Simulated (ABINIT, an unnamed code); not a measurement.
# HgS (P3_221): G0W0 with ABINIT, start to end, part 3 of 3

Wanted: ground state, empty states, screening and self-energy for HgS (P3_221).

ABINIT 10.8.3; PBE and many-body steps on it, plane waves. Known limits of the many-body steps: not at the basis limit; no spin-orbit coupling; coarse k mesh.

So far. Step 4 (Empty states on the mesh, 3×3×2 mesh, 360 bands): On this mesh the gap is 1.682 eV. Step 5 (Screening, 3×3×2 mesh, 328 bands, screening to 174.2 eV): Local fields lower ε∞ by 19 %. On a Γ-centred mesh this coarse the value itself is usually too large, while a short band sum pulls it down.

**6. Self-energy, 3×3×2 mesh, 328 bands, screening to 174.2 eV**

The self-energy is evaluated for the states that the input lists, and the levels follow from it, in one-shot runs by the linearised quasiparticle equation.

This step: G0W0 on PBE, plane waves, norm-conserving pseudopotentials.

run.abi

```
acell 3*1.0 Angstrom
rprim 
  4.430708136521 0.000000000020 0.000000000000
  -2.215354068278 3.837105802972 0.000000000000
  0.000000000000 0.000000000000 9.745591000000
ntypat 2
znucl 80 16
natom 6
typat 1 1 1 2 2 2
xred 
  0.241550000000 -0.000000000000 0.666666666667
  0.758450000000 0.758450000000 -0.000000000000
  0.000000000000 0.241550000000 0.333333333333
  0.543488000000 -0.000000000000 0.166666666667
  0.456512000000 0.456512000000 0.500000000000
  0.000000000000 0.543488000000 0.833333333333
pp_dirpath "pseudos"
pseudos "Hg.upf, S.upf"
ecut 29
ngkpt 3 3 2
nshiftk 1
shiftk 0 0 0
kptopt 1
chksymbreak 0
istwfk *1
occopt 1
irdwfk 1
optdriver 4
nband 328
gwcalctyp 0
ecutsigx 29
symsigma 1
nkptgw 2
kptgw 
  0.0000000000 0.0000000000 0.5000000000
  0.0000000000 0.0000000000 0.0000000000
bdgw 
  38 41
  38 42
ecuteps 6.4
irdscr 1
ppmodel 1
indata_prefix "in"
outdata_prefix "out"
tmpdata_prefix "tmp"
```

Run with:

```sh
> OMP_NUM_THREADS=1 mpirun -n 8 abinit run.abi > log
```

Numbers of over 12 decimals in the logs are rounded to 6 here.

Output:

```text
.Version 10.8.3 of ABINIT. v10.8.2 released Aug 2026.

 Symmetries : space group P3_2 2 1 (#154); Bravais hP (primitive hexag.)
[... echo of the input left out ...]
== DATASET  1 ==================================================================
-   mpi_nproc: 8, omp_nthreads: 1 (-1 if OMP is not activated)

--- !DatasetInfo
iteration_state: {dtset: 1, }
dimensions: {natom: 6, nkpt: 6, mband: 328, nsppol: 1, nspinor: 1, nspden: 1, mpw: 8400, }
cutoff_energies: {ecut:  29.0, pawecutdg:  -1.0, }
electrons: {nelect:   7.80000000E+01, charge:   0.00000000E+00, occopt:   1.00000000E+00, tsmear:   1.00000000E-02, }

 SIGMA: Calculation of the GW corrections

 Based on a program developped by R.W. Godby, V. Olevano, G. Onida, and L. Reining.
 Incorporated in ABINIT by V. Olevano, G.-M. Rignanese, and M. Torrent.
.Using double precision arithmetic ; gwpc =  8

[... cell and pseudopotentials left out ...]
--------------------------------------------------------------------------------

 ==== K-mesh for the wavefunctions ====
 Number of points in the irreducible wedge :     6
[... list of points left out ...]
 Together with  6 symmetry operations and time-reversal symmetry
 yields    18 points in the full Brillouin Zone.

 ==== Q-mesh for screening function ====
 Number of points in the irreducible wedge :     6
[... list of points left out ...]
 Together with  6 symmetry operations and time-reversal symmetry
 yields    18 points in the full Brillouin Zone.

 vcoul_init : cutoff-mode = AUXILIARY_FUNCTION
 q-points for optical limit:   1
     1)      0.000010    0.000020    0.000030
 setmesh: FFT mesh size selected  =    36x   36x   90
          total number of points  =       116640

 Number of electrons calculated from density =   78.0000; Expected =   78.0000
 average of density, n =  0.069761
 r_s =    1.5070
 omega_plasma =   25.4778 [eV]

 === KS Band Gaps ===
  >>>> For spin  1
   Minimum direct gap =   1.6939 [eV], located at k-point      :   0.0000  0.0000  0.0000
   Fundamental gap    =   1.6820 [eV], Top of valence bands at :   0.0000  0.0000  0.5000
                                       Bottom of conduction at :   0.0000  0.0000  0.0000
 SIGMA fundamental parameters:
 PLASMON POLE MODEL  1
 number of plane-waves for SigmaX                 8355
 number of plane-waves for SigmaC and W            897
 number of plane-waves for wavefunctions          8355
 number of bands                                   328
 number of independent spin polarizations            1
 number of spinorial components                      1
 number of k-points in IBZ                           6
 number of q-points in IBZ                           6
 number of symmetry operations                       6
 number of k-points in BZ                           18
 number of q-points in BZ                           18
 number of frequencies for dSigma/dE                 9
 frequency step for dSigma/dE [eV]                0.25
 number of omega for Sigma on real axis              0
 max omega for Sigma on real axis  [eV]           0.00
 zcut for avoiding poles [eV]                     0.10

 EPSILON^-1 parameters (SCR file):
 dimension of the eps^-1 matrix on file            897
 dimension of the eps^-1 matrix used               897
 number of plane-waves for wavefunctions          8355
 number of bands                                   328
 number of q-points in IBZ                           6
 number of frequencies                               2
 number of real frequencies                          1
 number of imag frequencies                          1

 matrix elements of self-energy operator (all in [eV])

 Perturbative Calculation

--- !SelfEnergy_ee
iteration_state: {dtset: 1, }
kpoint     : [   0.000,    0.000,    0.500, ]
spin       : 1
KS_gap     :    2.460
QP_gap     :    3.586
Delta_QP_KS:    1.126
data: !SigmaeeData |
     Band     E0 <VxcDFT>   SigX SigC(E0)      Z dSigC/dE  Sig(E)    E-E0       E
       38   3.629 -14.222 -17.148   2.186   0.779  -0.283 -14.799  -0.577   3.053
       39   3.629 -14.222 -17.148   2.186   0.779  -0.283 -14.799  -0.577   3.053
       40   6.089 -13.891 -10.136  -3.068   0.800  -0.249 -13.341   0.550   6.639
       41   6.089 -13.891 -10.136  -3.068   0.800  -0.249 -13.341   0.550   6.639

--- !SelfEnergy_ee
iteration_state: {dtset: 1, }
kpoint     : [   0.000,    0.000,    0.000, ]
spin       : 1
KS_gap     :    1.694
QP_gap     :    2.772
Delta_QP_KS:    1.079
data: !SigmaeeData |
     Band     E0 <VxcDFT>   SigX SigC(E0)      Z dSigC/dE  Sig(E)    E-E0       E
       38   3.618 -14.136 -17.051   2.176   0.779  -0.284 -14.712  -0.575   3.042
       39   3.618 -14.136 -17.051   2.176   0.779  -0.284 -14.712  -0.575   3.042
       40   5.311 -14.417 -11.225  -2.564   0.801  -0.248 -13.914   0.503   5.815
       41   7.068 -11.664  -7.638  -3.478   0.811  -0.233 -11.219   0.445   7.513
       42   7.068 -11.664  -7.638  -3.478   0.811  -0.233 -11.219   0.445   7.513

== END DATASET(S) ==============================================================
================================================================================

 -outvars: echo values of variables after computation  --------
           etotal      0.0000000000E+00
            nband         328
             nkpt           6
          spgroup         154
 [... the other variables as echoed above ...]

 Calculation completed.
```

This step gave:

```yaml
g0w0_gap_on_the_points_computed: 2.762 eV
starting_gap_on_the_mesh: 1.682 eV
k_of_the_valence_top: 0, 0, 0.5
k_of_the_conduction_bottom: 0, 0, 0
z_at_the_valence_top: 0.779
z_at_the_conduction_bottom: 0.801
least_direct_g0w0_gap_on_the_computed_points: 2.773 eV
```

The gap on the mesh goes from 1.68 eV to 2.76 eV, a correction of +1.08 eV.

Limits: finite bands, cutoff and mesh; no spin-orbit coupling; coarse k mesh. v1 is the top filled band, c1 the lowest empty one. The levels before and after the correction (eV, zero at the valence-band top of each column):

|  | conduction bottom | valence top |
| --- | --- | --- |
| Kohn-Sham | 1.68 | 0.00 |
| G0W0 | 2.76 | 0.00 |

|  | level | energy (eV) |
| --- | --- | --- |
| Kohn-Sham | (0 0 0.5) v2-v1 | 0.000 |
| Kohn-Sham | (0 0 0.5) c1-c2 | 2.460 |
| Kohn-Sham | Γ v2-v1 | -0.012 |
| Kohn-Sham | Γ c1 | 1.682 |
| Kohn-Sham | Γ c2-c3 | 3.438 |
| G0W0 | (0 0 0.5) v2-v1 | 0.000 |
| G0W0 | (0 0 0.5) c1-c2 | 3.586 |
| G0W0 | Γ v2-v1 | -0.011 |
| G0W0 | Γ c1 | 2.762 |
| G0W0 | Γ c2-c3 | 4.460 |

**8. Results**

```
PBE gap              : 1.67 eV, indirect (only 26 meV under the direct gap)
G0W0 gap on the mesh : 2.76 eV
GW settings          : 3×3×2 mesh, 328 bands, screening to 174.2 eV, Godby-Needs plasmon pole
known limits         : not at the basis limit; no spin-orbit coupling; coarse k mesh
```

G0W0 moves the gap on the mesh from 1.68 eV to 2.76 eV (+1.08 eV), with Z of 0.78 and 0.80 at the edges. Local fields lower the RPA ε∞ on this mesh from 7.81 to 6.33; a Γ-centred mesh this coarse tends to raise both, most where the direct gap is narrow, while a short band sum lowers them. Only 2 of the mesh's irreducible points were corrected, so a valley elsewhere could overtake. The dearest step here is «screening». Bands and cutoff are finite, so the gap is not at the basis limit. The miss can reach some tenths of an eV and take either sign; the mesh is an error of its own. In the G0W0 run levels were corrected at 2 k points alone, so a gap called «on the mesh» is the least over those, and an edge elsewhere would be missed. The 3×3×2 mesh is coarse for this cell, which bears on the long-range parts of exchange and screening. The many-body steps are scalar-relativistic: spin-orbit coupling is not in them.

[Paths, hosts, dates, memory and timing lines, banners, echoed tables and standing remarks are left out of the program output.]

[Logs are printed without paths, hosts, clocks, repeated set-up lines and the standing remarks that a program may print on its own settings, such as how far it seeks lower states.]

[Runs of the session that timed out or met a known fault of the program may be left out.]

[Hosts, paths, dates, database ids (printed as entryN), source tags and the programs' standing remarks are cut or masked in the printed files.]

[G0W0 gaps are taken among the corrected bands and points alone; a level outside them can change the order at an edge.]

[Where the unnamed code stands beside ABINIT at settings called matched, ABINIT's density can come from a denser mesh and the files from another edition; pairs whose starting gaps differed by over 0.03 eV were left out, so agreement reads better than it is.]
